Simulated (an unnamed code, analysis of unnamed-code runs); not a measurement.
# Ba2ZnF6 (I4/mmm): the host for defect calculations

Aim: the runs on the perfect crystal Ba2ZnF6 (I4/mmm) that a defect calculation needs first.

Program: the unnamed code. Level of theory: plane-wave PAW DFT, PBEsol; single point of the host's primitive cell on a dense mesh; PAW set soft_1, in the first sound run; inputs show where later runs differ. Results are calculated unless marked as measured.

## 1. The starting structure

It takes space group I4/mmm (No. 139, tetragonal). Conventional cell: a = 4.108 Å, b = 4.108 Å, c = 15.851 Å, α = 90.00°, β = 90.00°, γ = 90.00°. Nearest to Ba lie 12 F at 2.58 to 3.16 Å. Nearest to Zn lie 6 F at 1.94 to 2.05 Å. Nearest to F lie 1 Zn at 1.94 Å and 4 Ba at 2.94 Å. F has 2 Zn at 2.05 Å and 4 Ba at 3.16 Å nearest. F has 4 Ba at 2.58 Å nearest. Farther neighbours and most contacts between anions are not listed.

## 2. Primitive cell on a dense mesh

A dense mesh gives the host's converged energy, against which the supercell's sampling is tested.

The input, dense/input.yaml:

```yaml
crystal:
  lattice:
    - [-2.0538989683, 2.0538989683, 7.9257012594]
    - [2.0538989683, -2.0538989683, 7.9257012594]
    - [2.0538989683, 2.0538989683, -7.9257012594]
  atoms:
    - { symbol: Ba, position: [0.8488405789, 0.8488405789, 0.0] }
    - { symbol: Ba, position: [0.1511594211, 0.1511594211, 0.0] }
    - { symbol: Zn, position: [0.5, 0.5, 0.0] }
    - { symbol: F, position: [0.6223545055, 0.6223545055, 0.0] }
    - { symbol: F, position: [0.3776454945, 0.3776454945, 0.0] }
    - { symbol: F, position: [0.5, 0.0, 0.5] }
    - { symbol: F, position: [0.25, 0.75, 0.5] }
    - { symbol: F, position: [0.75, 0.25, 0.5] }
    - { symbol: F, position: [0.0, 0.5, 0.5] }
basis:
  ecutwfc: 420
  xc_grid: 2
hamiltonian:
  xc: pbesol
  pseudopotentials: { kind: paw, paw: { folder: soft_1 }, xc_functional: pbe }
kpoints:
  mp_grid: { grid: [10, 10, 10] }
scf:
  occupations: { method: fermi_dirac, width: 0.01 }
  max_iter: 80
```

Run with:

```bash
dft run input.yaml --threads 4 --pin off --max-ram 7536MiB --backend cpu --events-out ev --progress --plain --runs-dir out
```

Numbers of over 12 decimals in the logs are rounded to 6 here.

The program printed:

```text
[... repeated set-up lines and file paths are left out, and long positions are rounded to six places ...]
basis.fft_grid_basis auto: the FFT boxes are laid along the combinations [[1, 0, 1], [0, 1, 1], [0, 0, 1]] of the cell's own vectors, 4.108, 4.108 and 8.441 Å long. The dense box has 30×30×60 points. [...]
Engine: dft, aarch64-unknown-linux-gnu
Pseudopotentials: kind: paw
Pseudopotential: Ba, paw, valence charge 10, recommended cutoff 420 eV (normal), soft_1/Ba.paw
Pseudopotential: Zn, paw, valence charge 12, recommended cutoff 420 eV (normal), soft_1/Zn.paw
Pseudopotential: F, paw, valence charge 7, recommended cutoff 420 eV (normal), soft_1/F.paw
Functional definition: PBEsol
  exchange = pbesol_x
  correlation = pbesol_c
Crystal: 9 atoms, lattice volume = 133.738 Å³
Basis set: ecut = 420 eV, 2615 PW (Γ), FFT grids on a1+a3, a2+a3, a3, exchange–correlation on 60×60×120 points (8 copies of the dense FFT grid, shifted against one another)
Bands: 46, of which v1, the nominal top of the filled ones, is band 37 counted from 1 (36 counted from 0)
Symmetry: 16 space group operations
Space group: I4/mmm (ITA 139), of the structure as read, at distance tolerance 5.1e-5 Å
k-points: 102 of 1000
Non-local potential: Ba, projectors of the file, l = 0: 3, l = 1: 2, l = 2: 2, l = 3: 2
Non-local potential: Zn, projectors of the file, l = 0: 2, l = 1: 2, l = 2: 3, l = 3: 1
Non-local potential: F, projectors of the file, l = 0: 2, l = 1: 2, l = 2: 1
PAW form: soft (Blöchl's): semilocal exchange-correlation on the pseudo side does not see the compensation charge
PAW frozen core: Ba, regenerated for the run's functional, and the local potential with it (the file was generated under x = pbe(κ = 0.804, μ = 0.219515), c = pbe(β = 0.066725))
PAW frozen core: Zn, regenerated for the run's functional, and the local potential with it (the file was generated under x = pbe(κ = 0.804, μ = 0.219515), c = pbe(β = 0.066725))
PAW frozen core: F, regenerated for the run's functional, and the local potential with it (the file was generated under x = pbe(κ = 0.804, μ = 0.219515), c = pbe(β = 0.066725))
PAW one-centre angular grid: Ba, 194 points (default); XC on 64 Gauss nodes
PAW one-centre angular grid: Zn, 590 points (default); XC on 64 Gauss nodes
PAW one-centre angular grid: F, 110 points (default); XC on 64 Gauss nodes
Initial density: superposition of atomic densities (chi_scale 0.1, normalization cell, long waves kept (reshape's long-wave potential 0.08 eV rms))
Initial wavefunctions: pseudopotential atomic-orbital guess
Functional: x = pbesol(κ = 0.804, μ = 0.123457), c = pbesol(β = 0.046)
SCF iter   1: F=—  HF=-19832.511529 eV  |F-HF|=—  |Δ(HF+E_count)|=         —  Δρ=1.78e-1  dr2=3.42e1  ethr=3.10e-3  ⟨swp⟩=14.6  Hψ=30516  notcnv=0  defer=2
preconditioner: auto → Resta (q_TF=auto, 2.472 Å⁻¹)  ε∞=5.0  [insulator: Δε(μ)=2.944 eV  Ē_g=13.431 eV  σ=0.010 eV  W_gap=1.00  n_scr=34 (ndim 8)  ℏωp=26.9 eV  f_vac=0.000  D(μ)=0.00/eV (n_scr^D=0)  ε∞_Penn≈5.0]
SCF iter   2: F=—  HF=-19823.708961 eV  |F-HF|=—  |Δ(HF+E_count)|=    8.80e0  Δρ=5.48e-2  dr2=2.96e0  ethr=3.10e-3  ⟨swp⟩=5.3  Hψ=13716  notcnv=0  defer=357
SCF iter   3: F=—  HF=-19822.951388 eV  |F-HF|=—  |Δ(HF+E_count)|=   7.58e-1  Δρ=2.19e-2  dr2=1.08e0  ethr=3.10e-3  ⟨swp⟩=2.6  Hψ=8487  notcnv=0  defer=357
SCF iter   4: F=—  HF=-19822.618720 eV  |F-HF|=—  |Δ(HF+E_count)|=   3.33e-1  Δρ=1.14e-2  dr2=1.53e-1  ethr=1.46e-3  ⟨swp⟩=4.1  Hψ=9681  notcnv=0  defer=357
SCF iter   5: F=—  HF=-19822.578394 eV  |F-HF|=—  |Δ(HF+E_count)|=   4.03e-2  Δρ=3.62e-3  dr2=2.45e-2  ethr=2.07e-4  ⟨swp⟩=4.2  Hψ=9367  notcnv=0  defer=357
SCF iter   6: F=—  HF=-19822.567510 eV  |F-HF|=—  |Δ(HF+E_count)|=   1.09e-2  Δρ=1.68e-3  dr2=2.87e-3  ethr=3.32e-5  ⟨swp⟩=4.3  Hψ=9013  notcnv=0  defer=255
automatic band count: iteration 6 solves 45 bands in place of 46: the levels show a gap, and the empty bands left out lie too high to hold charge; the band table lists the bands solved (type scf.n_extra_bands for more)
SCF iter   7: F=—  HF=-19822.567493 eV  |F-HF|=—  |Δ(HF+E_count)|=   1.72e-5  Δρ=6.45e-4  dr2=4.51e-4  ethr=3.88e-6  ⟨swp⟩=3.5  Hψ=8822  notcnv=0  defer=256
SCF iter   8: F=—  HF=-19822.567537 eV  |F-HF|=—  |Δ(HF+E_count)|=   4.42e-5  Δρ=6.40e-4  dr2=3.16e-4  ethr=6.09e-7  ⟨swp⟩=2.3  Hψ=8544  notcnv=0  defer=255
SCF iter   9: F=—  HF=-19822.567458 eV  |F-HF|=—  |Δ(HF+E_count)|=   7.92e-5  Δρ=7.84e-5  dr2=6.96e-6  ethr=4.26e-7  ⟨swp⟩=2.0  Hψ=8084  notcnv=0  defer=255
SCF iter  10: F=—  HF=-19822.567475 eV  |F-HF|=—  |Δ(HF+E_count)|=   1.64e-5  Δρ=2.45e-5  dr2=6.62e-7  ethr=9.41e-9  ⟨swp⟩=2.0  Hψ=7753  notcnv=0  defer=255
SCF iter  11: F=—  HF=-19822.567475 eV  |F-HF|=—  |Δ(HF+E_count)|=   2.82e-7  Δρ=2.57e-5  dr2=5.41e-7  ethr=1.81e-10  ⟨swp⟩=3.0  Hψ=11110  notcnv=0
SCF iter  12: F=-19822.567475 eV  HF=-19822.567475 eV  |F-HF|=6.77e-9  |Δ(HF+E_count)|=   1.18e-7  Δρ=4.26e-6  dr2=3.03e-8  ethr=1.81e-10  ⟨swp⟩=1.0  Hψ=12492  notcnv=0
SCF 1 converged in 12 iterations: F = -19822.567475 eV  dr2 = 3.03e-8
  greatest PAW one-centre occupation: 0.995 electrons in one spin orbital (limit 2), on the Zn atom at site 2 (counted from 0), in its partial waves of l = 2
SCF converged after 12 iterations
Free energy (F): -19822.567475 eV
Harris-Foulkes:  -19822.567475 eV  (|F-HF|=6.77e-9)
Internal energy: -19822.567475 eV  (E = F + TS)
E sigma→0 (E₀):  -19822.567475 eV
Fermi energy:    8.208384 eV
--- Per-component energies (eV) ---
  E_band       = -143.772339
  E_kinetic    = 1651.087940
  E_local      = -6246.693214  (includes V_loc(G=0)·N_el)
  E_nonlocal   = 1543.685892
  E_hartree    = 2376.572684
  E_xc         = -927.980022
  E_vxc        = -897.745216  (∫ρ·V_xc dr)
  E_paw        = -13272.771307  (= ΣΔE_a)
  E_vpaw       = -947.252733  (= ΣTr[D̂ρ^β])
  E_aug_tail   = 0.004035  (compensation charges beyond the density's cutoff)
  E_ewald      = -4947.828369
  E_core_change = 1.354887  (= ΣΔE_core)
  E_smearing   = -0.000000  (= −TS)
  E_closure    = 0.000000  (closes the sum)
  Σ components = -19822.567475   (vs F -19822.567475, Δ=0.00e0)
```

It took 15 s on 4 threads of Arm Neoverse V1, shared host; peak memory 0.75 GiB.

In the SCF lines HF is the Harris–Foulkes energy and dr2 the Hartree energy of the density residual, in eV; the loop may stop once dr2 is under the threshold and the program's other checks hold. Hψ counts applications of the Hamiltonian.

## 3. Self-consistent run

This step: plane-wave PAW DFT, PBEsol; single point of the defect-free supercell, a test of its k-points; PAW set soft_1 (unnamed code).

System of this step: Ba2ZnF6 (I4/mmm). The cell holds 54 atoms: 12 Ba, 6 Zn and 36 F. Cell: a = 8.216 Å, b = 12.323 Å, c = 8.441 Å, α = 104.1°, β = 104.1°, γ = 90.0°.

The input, pristine.sampling/input.yaml:

```yaml
crystal:
  lattice:
    - [0.0, -8.2155958734, 0.0]
    - [12.3233938101, 0.0, 0.0]
    - [-2.0538989683, 2.0538989683, 7.9257012594]
  atoms:
    - { symbol: Ba, position: [0.4244202894, 0.2829468596, 0.6976811579] }
    - { symbol: Ba, position: [0.0755797106, 0.0503864737, 0.3023188421] }
    - { symbol: Zn, position: [0.25, 0.1666666667, 0.0] }
    - { symbol: F, position: [0.3111772528, 0.2074515018, 0.2447090109] }
    - { symbol: F, position: [0.1888227472, 0.1258818315, 0.7552909891] }
    - { symbol: F, position: [0.25, 0.0, 0.0] }
    - { symbol: F, position: [0.125, 0.25, 0.5] }
    - { symbol: F, position: [0.375, 0.0833333333, 0.5] }
    - { symbol: F, position: [0.0, 0.1666666667, 0.0] }
    - { symbol: Ba, position: [0.4244202894, 0.616280193, 0.6976811579] }
    - { symbol: Ba, position: [0.0755797106, 0.383719807, 0.3023188421] }
    - { symbol: Zn, position: [0.25, 0.5, 0.0] }
    - { symbol: F, position: [0.3111772528, 0.5407848352, 0.2447090109] }
    - { symbol: F, position: [0.1888227472, 0.4592151648, 0.7552909891] }
    - { symbol: F, position: [0.25, 0.3333333333, 0.0] }
    - { symbol: F, position: [0.125, 0.5833333333, 0.5] }
    - { symbol: F, position: [0.375, 0.4166666667, 0.5] }
    - { symbol: F, position: [0.0, 0.5, 0.0] }
    - { symbol: Ba, position: [0.4244202894, 0.9496135263, 0.6976811579] }
    - { symbol: Ba, position: [0.0755797106, 0.7170531404, 0.3023188421] }
    - { symbol: Zn, position: [0.25, 0.8333333333, 0.0] }
    - { symbol: F, position: [0.3111772528, 0.8741181685, 0.2447090109] }
    - { symbol: F, position: [0.1888227472, 0.7925484982, 0.7552909891] }
    - { symbol: F, position: [0.25, 0.6666666667, 0.0] }
    - { symbol: F, position: [0.125, 0.9166666667, 0.5] }
    - { symbol: F, position: [0.375, 0.75, 0.5] }
    - { symbol: F, position: [0.0, 0.8333333333, 0.0] }
    - { symbol: Ba, position: [0.9244202894, 0.2829468596, 0.6976811579] }
    - { symbol: Ba, position: [0.5755797106, 0.0503864737, 0.3023188421] }
    - { symbol: Zn, position: [0.75, 0.1666666667, 0.0] }
    - { symbol: F, position: [0.8111772528, 0.2074515018, 0.2447090109] }
    - { symbol: F, position: [0.6888227472, 0.1258818315, 0.7552909891] }
    - { symbol: F, position: [0.75, 0.0, 0.0] }
    - { symbol: F, position: [0.625, 0.25, 0.5] }
    - { symbol: F, position: [0.875, 0.0833333333, 0.5] }
    - { symbol: F, position: [0.5, 0.1666666667, 0.0] }
    - { symbol: Ba, position: [0.9244202894, 0.616280193, 0.6976811579] }
    - { symbol: Ba, position: [0.5755797106, 0.383719807, 0.3023188421] }
    - { symbol: Zn, position: [0.75, 0.5, 0.0] }
    - { symbol: F, position: [0.8111772528, 0.5407848352, 0.2447090109] }
    - { symbol: F, position: [0.6888227472, 0.4592151648, 0.7552909891] }
    - { symbol: F, position: [0.75, 0.3333333333, 0.0] }
    - { symbol: F, position: [0.625, 0.5833333333, 0.5] }
    - { symbol: F, position: [0.875, 0.4166666667, 0.5] }
    - { symbol: F, position: [0.5, 0.5, 0.0] }
    - { symbol: Ba, position: [0.9244202894, 0.9496135263, 0.6976811579] }
    - { symbol: Ba, position: [0.5755797106, 0.7170531404, 0.3023188421] }
    - { symbol: Zn, position: [0.75, 0.8333333333, 0.0] }
    - { symbol: F, position: [0.8111772528, 0.8741181685, 0.2447090109] }
    - { symbol: F, position: [0.6888227472, 0.7925484982, 0.7552909891] }
    - { symbol: F, position: [0.75, 0.6666666667, 0.0] }
    - { symbol: F, position: [0.625, 0.9166666667, 0.5] }
    - { symbol: F, position: [0.875, 0.75, 0.5] }
    - { symbol: F, position: [0.5, 0.8333333333, 0.0] }
basis:
  ecutwfc: 420
  xc_grid: 2
hamiltonian:
  xc: pbesol
  pseudopotentials: { kind: paw, paw: { folder: soft_1 }, xc_functional: pbe }
kpoints:
  mp_grid: { grid: [1, 1, 1] }
scf:
  occupations: { method: fermi_dirac, width: 0.01 }
  max_iter: 80
```

The program printed:

```text
[...]
Crystal: 54 atoms, lattice volume = 802.430 Å³
Basis set: ecut = 420 eV, 15695 PW (Γ), exchange–correlation on 120×180×120 points (8 copies of the dense FFT grid, shifted against one another)
Bands: 276, of which v1, the nominal top of the filled ones, is band 222 counted from 1 (221 counted from 0)
Symmetry: 12 space group operations
[...]
k-points: 1
[...]
SCF iter   1: F=—  HF=-118995.019949 eV  |F-HF|=—  |Δ(HF+E_count)|=         —  Δρ=1.78e-1  dr2=2.06e2  ethr=3.10e-3  ⟨swp⟩=8.0  Hψ=1382  notcnv=0  defer=33
[...]
SCF iter  12: F=-118935.386665 eV  HF=-118935.386664 eV  |F-HF|=3.55e-8  |Δ(HF+E_count)|=   7.02e-7  Δρ=4.28e-6  dr2=1.78e-7  ethr=1.81e-10  ⟨swp⟩=1.0  Hψ=674  notcnv=0
SCF 1 converged in 12 iterations: F = -118935.386665 eV  dr2 = 1.78e-7
[...]
SCF converged after 12 iterations
Free energy (F): -118935.386665 eV
[...]
Internal energy: -118935.386665 eV  (E = F + TS)
E sigma→0 (E₀):  -118935.386665 eV
Fermi energy:    8.183985 eV
[...]
```

Wall time 7.1 s (4 threads); peak memory 0.99 GiB; 26 s of CPU time.

Numbers from this step:

```
energy over dense mesh : 3.37e-4 eV/atom
```

[end of part 1 of 3]

[Logs are printed without paths, hosts, clocks, repeated set-up lines and the standing remarks that a program may print on its own settings, such as how far it seeks lower states.]

[Hosts, paths, dates, database ids (printed as entryN), source tags and the programs' standing remarks are cut or masked in the printed files.]

[Runs of the host that timed out are not shown.]

[For some hosts the program warned that the k-mesh of the response run may be too coarse for force constants and the static dielectric constant; such warnings are not always shown.]
